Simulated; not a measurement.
# Bands by layer and vacuum level of bilayer VCl2O, part 4 of 4

How far below the vacuum do the levels of bilayer VCl2O lie, and where along the normal do they sit?

DFT, PBEsol+U, plane-wave PAW, default files, scalar-relativistic (the session's first sound run).

So far, gap on the k-mesh (eV): step 3 (relaxation) 2.18.

**4. Layer-resolved bands, DOS and potential (continued)**

Regions along c: top from 14.4 to 20.8 Å, middle from 10.5 to 14.4 Å.

States with weight above 0.08 nearest the zero at X of the zone, within the window kept, -5.0 to 4.8 eV (levels that the program groups as degenerate share a row):

| E (eV) | weight, total | weight, top | weight, middle | spin |
| --- | --- | --- | --- | --- |
| -2.02 | 2.00 | 0.60 | 0.80 | down |
| -1.84 | 2.00 | 0.56 | 0.87 | up |
| -1.76 | 2.00 | 0.60 | 0.79 | down |
| -0.97 | 2.00 | 0.57 | 0.85 | down |
| -0.97 | 2.00 | 0.57 | 0.86 | up |
| -0.88 | 2.00 | 0.68 | 0.64 | up |
| -0.87 | 2.00 | 0.68 | 0.63 | down |
| -0.54 | 2.00 | 0.85 | 0.30 | up |
| -0.20 | 2.00 | 0.56 | 0.87 | down |
| -0.12 | 2.00 | 0.52 | 0.95 | up |

States with weight above 0.08 nearest the zero at Y of the zone, within the window kept, -5.0 to 4.8 eV (levels that the program groups as degenerate share a row):

| E (eV) | weight, total | weight, top | weight, middle | spin |
| --- | --- | --- | --- | --- |
| -1.61 | 2.00 | 0.72 | 0.56 | up |
| -1.54 | 2.00 | 0.73 | 0.54 | down |
| -1.46 | 2.00 | 0.78 | 0.44 | down |
| -1.19 | 2.00 | 0.82 | 0.36 | up |
| -1.14 | 2.00 | 0.75 | 0.50 | down |
| -0.68 | 2.00 | 0.55 | 0.89 | down |
| -0.63 | 2.00 | 0.60 | 0.80 | up |
| -0.45 | 2.00 | 0.93 | 0.13 | up |
| -0.19 | 2.00 | 0.58 | 0.84 | down |
| -0.16 | 2.00 | 0.57 | 0.85 | up |

States with weight above 0.08 nearest the zero at S of the zone, within the window kept, -5.0 to 4.8 eV (levels that the program groups as degenerate share a row):

| E (eV) | weight, total | weight, top | weight, middle | spin |
| --- | --- | --- | --- | --- |
| -2.35 | 2.00 | 0.64 | 0.72 | down |
| -2.21 | 2.00 | 0.67 | 0.66 | up |
| -2.16 | 2.00 | 0.66 | 0.69 | down |
| -1.73 | 2.00 | 0.66 | 0.68 | up |
| -1.61 | 2.00 | 0.64 | 0.73 | down |
| -1.06 | 2.00 | 0.55 | 0.91 | up |
| -1.06 | 2.00 | 0.55 | 0.89 | down |
| -0.50 | 2.00 | 0.95 | 0.11 | up |
| -0.28 | 2.00 | 0.66 | 0.68 | down |
| -0.22 | 2.00 | 0.66 | 0.68 | up |

The largest force component on a free atom is 0.057 eV/Å, a little over the usual target of 0.03 eV/Å.

**5. With LDA**

This step: DFT, LDA+U, plane-wave PAW, default files, scalar-relativistic.

The run is repeated with LDA on the same cell, to see how much the levels hang on the functional.

File input.yaml:

```yaml
crystal:
  lattice:
    - [3.739570108, 0.0, 0.0]
    - [0.0, 3.503060059, 0.0]
    - [0.0, 0.0, 24.8960863687]
  atoms:
    - { symbol: Cl, position: [0.998487083, 0.5, 0.676432573] }
    - { symbol: V, position: [0.9271601383, 0.0, 0.6121197085], spin: 2.0 }
    - { symbol: O, position: [0.4903737083, 0.0, 0.6120511525] }
    - { symbol: Cl, position: [0.9992938204, 0.5, 0.5480988373] }
    - { symbol: Cl, position: [0.4992938204, 0.0, 0.4519011627] }
    - { symbol: V, position: [0.4271601383, 0.5, 0.3878802915], spin: 2.0 }
    - { symbol: O, position: [0.9903737083, 0.5, 0.3879488475] }
    - { symbol: Cl, position: [0.498487083, 0.0, 0.323567427] }
magnetization:
  spin_polarized: true
kpoints:
  mp_grid: { grid: [8, 8, 1] }
scf:
  occupations: { method: fermi_dirac, width: 0.02 }
  n_extra_bands: 10
hamiltonian:
  xc: lda
  pseudopotentials: { kind: paw }
  hubbard: [{ species: V, l: d, u_eff: 3.25 }]
output:
  forces: true
  write_potential: true
  volumetric_format: []
  eigenstates:
    kpoints:
      - [0.5, 0.0, 0.0]
      - [0.45833333, 0.0, 0.0]
      - [0.41666667, 0.0, 0.0]
      - [0.375, 0.0, 0.0]
      - [0.33333333, 0.0, 0.0]
      - [0.29166667, 0.0, 0.0]
      # [... 40 more points ...]
      - [0.5, 0.08333333, 0.0]
      - [0.5, 0.04166667, 0.0]
    e_range: [-8.0, 6.0]
    unfold:
      supercell_matrix: [[1, 0, 0], [0, 1, 0], [0, 0, 1]]
      layers:
        axis: 3
        edges: [0.162899, 0.419925, 0.420025, 0.580009, 0.580109, 0.8371]
```

Launch:

```
dft run input.yaml --threads 2 --pin off --max-ram 6144MiB --backend cpu --events-out ev --progress --plain --runs-dir out
```

Numbers of over 12 decimals in the logs are rounded to 6 here.

What it wrote:

```text
[...]
Crystal: 8 atoms, lattice volume = 326.137 Å³
Basis set: ecut = 420 eV, 6385 PW (Γ)
Bands: 43, of which v1, the nominal top of the filled ones, is band 33 counted from 1 (32 counted from 0)
Symmetry: 4 space group operations
[...]
k-points: 25 of 64 (time reversal used)
[...]
Starting moments: Σ|m| = 4 μB on 2 of 8 sites
[...]
SCF iter   1: F=—  HF=-11012.838047 eV  |F-HF|=—  |Δ(HF+E_count)|=         —  Δρ=5.55e-2 (↑5.55e-2 ↓3.88e-2)  dr2=2.41e1  dr2_m=1.60e0  M=2.000 μB ∫|m|=3.078 μB  β_m=0.30  ethr=3.10e-3  ⟨swp⟩=9.8  Hψ=10131  notcnv=0
[...]
SCF iter  17: F=-11009.518522 eV  HF=-11009.518522 eV  |F-HF|=1.02e-10  |Δ(HF+E_count)|=  1.89e-10  Δρ=1.47e-7 (↑1.47e-7 ↓1.46e-7)  dr2=1.94e-10  dr2_m=2.37e-11  M=2.000 μB ∫|m|=2.886 μB  ethr=3.73e-12  ⟨swp⟩=5.3  Hψ=10897  notcnv=0
SCF 1 converged in 17 iterations: F = -11009.518522 eV  dr2 = 1.94e-10
[...]
SCF converged after 17 iterations
[...]
Magnetization: 2.0000 μB (34.0000 up, 32.0000 down)
Absolute magnetization: 2.8850 μB (∫|ρ↑−ρ↓|, with the PAW one-centre terms)
[...]
Per-site moments (μB) at R_I (Å): [(-0.025284, 0.985059), (0.752188, 0.673775), (-0.121114, 0.673775), (-0.026062, 0.983191), (-0.026062, 0.983191), (0.752188, 0.673775), (-0.121114, 0.673775), (-0.025284, 0.985059)]
Free energy (F): -11009.518522 eV
[...]
Internal energy: -11009.518522 eV  (E = F + TS)
E sigma→0 (E₀):  -11009.518522 eV
Fermi energy:    -1.589475 eV
[...]
--- Forces (eV/Å), atoms counted from 1 ---
  atom   1  Cl    -0.00840288    -0.00000000    -0.24489963
  atom   2  V     -0.11609447     0.00000000     0.05143005
  atom   3  O      0.13449876     0.00000000    -0.00580028
  atom   4  Cl    -0.00999567     0.00000000     0.18373830
  atom   5  Cl    -0.00999567    -0.00000000    -0.18373830
  atom   6  V     -0.11609447     0.00000000    -0.05143005
  atom   7  O      0.13449876     0.00000000     0.00580028
  atom   8  Cl    -0.00840288     0.00000000     0.24489963
  max |Σ_I F_I| component: 1.15e-5 eV/Å
--- Band table (eV; the first three rows and the last of 50) ---
  k-point 0 ↑: bands = [... 29 lower, -3.4174, -3.2394, -3.2145, -2.7256, -2.6935, -0.5457, -0.5165, -0.2323, ... 6 higher]
  k-point 1 ↑: bands = [... 29 lower, -3.1353, -3.0901, -2.9463, -2.8537, -2.7381, -0.4938, -0.4776, -0.2973, ... 6 higher]
  k-point 2 ↑: bands = [... 29 lower, -3.2006, -3.1252, -2.9619, -2.7386, -2.6345, -0.3909, -0.3658, -0.3576, ... 6 higher]
  k-point 24 ↓: bands = [... 29 lower, -3.7654, -2.9841, -2.9841, 1.4399, 1.4399, 1.6542, 1.6542, 1.7312, ... 6 higher]
Occupation matrices written to <dir>
```

Wall time 2.1 min (2 threads of Arm Neoverse V2, shared host); peak memory 1.3 GiB; 4.1 min of CPU time.

This step gave:

```yaml
free_energy: -11009.5185 eV
fermi_energy: -1.589 eV
absolute_magnetization: 2.885 μB
site_moments: -0.02528, 0.7522, -0.1211, -0.02606, -0.02606, 0.7522, -0.1211, -0.02528 μB
gap_on_the_k_mesh: 2.050 eV
ionisation_potential_upper_face: 7.845 eV
upper_vacuum_level_less_the_lowest_empty_level_kohn_sham_affinity: 5.794 eV
ionisation_potential_lower_face: 7.845 eV
```

A(k,E), total, spin up over k along the path and E. Zero: valence-band maximum.

Ten even steps from '_' (0.0 eV⁻¹) to '@' (9.5 eV⁻¹), each cell a mean:
```
________::..______________________..::______________________
--::......----::::::..........::----::..::------::::::::----
##%%##==::::--====++++++++++++==--::::==########%%%%%%######
____..++++..________..............--++==..__________________
________::++++====++++**++======++==..______________________
____________..::::........::::::..__________________________
____________________________________________________________
____________________________________________________________
____________________......________________________......____
======++++++++==++****++********##****++++++++++==----++++==
****++++++##%%@@##++++**++======--======--::::--++**++----++
======++++======++==----========--......::----------========
------::....::--==++########@@%%##****====------::____--==--
++++++****##@@@@@@**------::..::==--==++******++--::====--==
--::..::--==--..::==**--::::::::::--....::::----++**--::----
::::------::______..::++++++====++**%%++------==****##++--::
====------::::::::::::::--------------++++++====----::--====
____::--..........__________........::--........____________
::::::__________________________________::--::::::::::::::::
..__________________________________________................
____________________________________________________________
____________________________________________________________
```
Columns: k along the path (Å⁻¹) from 0 to 3.47; rows upwards: E (eV) from -6.66 to 4.66.

Peaks of A(k,E) at the labelled points: for each region the eleven nearest the zero at most, each over 6 % of that point's highest, and the highest may be left out; weight and spread sum the levels within three half widths or 0.3 eV, so near peaks share levels. Peaks of the spectral function, the first 40 of 131 rows:

| point | weight on | E (eV) | A (1/eV) | weight near the peak | rms spread of levels (eV) |
| --- | --- | --- | --- | --- | --- |
| X | total | -3.65 | 12.14 | 6 | 0.136 |
| X | total | -3.09 | 7.689 | 2 | 0 |
| X | total | -2.53 | 12.22 | 6 | 0.119 |
| X | total | -2.33 | 10.46 | 8 | 0.204 |
| X | total | -2.05 | 11.3 | 8 | 0.182 |
| X | total | -1.89 | 13.8 | 6 | 0.095 |
| X | total | -0.99 | 22.67 | 8 | 0.041 |
| X | total | -0.51 | 9.107 | 4 | 0.126 |
| X | total | -0.23 | 12.59 | 6 | 0.139 |
| X | total | 3.35 | 8.889 | 8 | 0.124 |
| X | total | 3.61 | 18.95 | 8 | 0.124 |
| X | top | -3.91 | 2.896 | 1.374 | 0.119 |
| X | top | -3.63 | 4.59 | 2.2 | 0.135 |
| X | top | -3.09 | 2.742 | 0.696 | 0 |
| X | top | -2.53 | 5.526 | 2.562 | 0.111 |
| X | top | -2.05 | 3.477 | 2.406 | 0.185 |
| X | top | -1.89 | 4.125 | 1.771 | 0.096 |
| X | top | -0.97 | 7.15 | 2.512 | 0.041 |
| X | top | -0.51 | 3.553 | 1.42 | 0.123 |
| X | top | -0.23 | 3.517 | 1.928 | 0.144 |
| X | top | 3.35 | 3.818 | 3.591 | 0.121 |
| X | top | 3.61 | 8.661 | 3.591 | 0.121 |
| X | middle | -3.91 | 2.529 | 1.249 | 0.119 |
| X | middle | -3.67 | 3.04 | 1.597 | 0.135 |
| X | middle | -3.09 | 2.2 | 0.606 | 0 |
| X | middle | -2.31 | 3.161 | 1.672 | 0.158 |
| X | middle | -1.89 | 5.545 | 2.455 | 0.094 |
| X | middle | -0.99 | 8.403 | 2.973 | 0.041 |
| X | middle | -0.23 | 5.544 | 2.141 | 0.102 |
| X | middle | 3.33 | 1.259 | 0.79 | 0.143 |
| X | middle | 3.63 | 1.627 | 0.815 | 0.143 |
| X | middle | 4.31 | 1.383 | 0.441 | 0.029 |
| Γ | total | -3.13 | 4.198 | 1 | 0 |
| Γ | total | -2.37 | 21.39 | 13 | 0.141 |
| Γ | total | -2.09 | 27.58 | 13 | 0.125 |
| Γ | total | -1.27 | 8.056 | 3 | 0.122 |
| Γ | total | -0.81 | 20.45 | 12 | 0.145 |
| Γ | total | -0.61 | 18.47 | 10 | 0.138 |
| Γ | total | -0.07 | 8.063 | 3 | 0.112 |
| Γ | total | 2.11 | 7.258 | 3 | 0.141 |

From the valence-band maximum. The planar mean, electrostatic potential by z:

| z (Å) | planar mean, electrostatic potential (eV) |
| --- | --- |
| 0.0 | 7.84 |
| 0.5 | 7.84 |
| 1.0 | 7.84 |
| 1.5 | 7.84 |
| 2.0 | 7.84 |
| 2.5 | 7.84 |
| 3.0 | 7.84 |
| 3.5 | 7.84 |
| 4.0 | 7.84 |
| 4.5 | 7.84 |
| 5.0 | 7.84 |
| 5.5 | 7.84 |
| 6.0 | 7.81 |
| 6.5 | 7.68 |
| 7.0 | 6.88 |
| 7.5 | 2.68 |
| 8.0 | -1.81 |
| 8.5 | -0.344 |
| 9.0 | -0.777 |
| 9.5 | -7.29 |
| 10.0 | -5.57 |
| 10.5 | 0.723 |
| 11.0 | -1.52 |
| 11.5 | -0.768 |
| 12.0 | 4.87 |
| 12.5 | 6.67 |
| 13.0 | 3.76 |
| 13.5 | -1.44 |
| 14.0 | -0.985 |
| 14.5 | 0.0777 |
| 15.0 | -6.67 |
| 15.5 | -6.49 |
| 16.0 | 0.284 |
| 16.5 | -1.01 |
| 17.0 | -1.37 |
| 17.5 | 3.97 |
| 18.0 | 7.18 |
| 18.5 | 7.73 |
| 19.0 | 7.82 |
| 19.5 | 7.84 |
| 20.0 | 7.84 |
| 20.5 | 7.84 |
| 21.0 | 7.84 |
| 21.5 | 7.84 |
| 22.0 | 7.84 |
| 22.5 | 7.84 |
| 23.0 | 7.84 |
| 23.5 | 7.84 |
| 24.0 | 7.84 |
| 24.5 | 7.84 |

Side by side:

| quantity | this run | base run | difference |
| --- | --- | --- | --- |
| ionisation potential, upper face (eV) | 7.8446 | 7.7307 | 0.114 |
| upper vacuum level less the lowest empty level (Kohn–Sham affinity) (eV) | 5.7944 | 5.5576 | 0.237 |
| gap on the k-mesh (eV) | 2.0503 | 2.1731 | -0.123 |

The two runs differ clearly in the gap on the k-mesh: 2.05 eV against 2.17 eV.

The cell carries a net spin moment of 2.00 μB and an absolute one of 2.89 μB.

**6. Outcome**

* ionisation potential: 7.73 eV
* electron affinity (Kohn–Sham): 5.56 eV

**Reading.** The valence top of bilayer VCl2O lies 7.73 eV below the vacuum and the lowest empty level 5.56 eV. The scalar-relativistic gap is 0.42 eV wider than in the crystal as given, the usual direction, since the bands that disperse along the stacking narrow in few sheets; relaxation of the sheet may add to it. At 21.2 eV the valence spectrum has its highest listed peaks within 10.8 eV at 0.3 eV (Cl 3p), 2.2 eV (Cl 3p) and 3.0 eV (Cl 3p). At 1486.7 eV the valence spectrum has its highest listed peaks within 13 eV at 0.3 eV (Cl 3p), 2.2 eV (Cl 3p) and 3.0 eV (Cl 3p), and the deeper Cl 3s line at 13.3 eV is higher still. The shell named is the one with most of the intensity, cross sections included, not always the one with most states there. In the main run, from 1486.7 eV towards hard X-rays the Cl 3s share grows by 30 points, as its cross section falls more slowly with photon energy than those of the shells it gains on. With LDA, the ionisation potential moves from 7.73 to 7.84 eV. The state is magnetic, reached from one typed start. The structure comes from a computed Materials Project entry, not from a measurement. The in-plane lattice is the parent's, not this functional's own, and band edges are sensitive to such strain. The affinity uses the Kohn–Sham gap, which is too small, so the true affinity is lower and the true ionisation potential usually higher.

[Logs are printed without paths, hosts, clocks, repeated set-up lines and the standing remarks that a program may print on its own settings, such as how far it seeks lower states.]

[Hosts, paths, dates, database ids (printed as entryN), source tags and the programs' standing remarks are cut or masked in the printed files.]

[Maps of the electrostatic potential energy from the program leave out the sawtooth potential of an applied field or a dipole correction, so their vacuum need not be flat; work functions include it.]
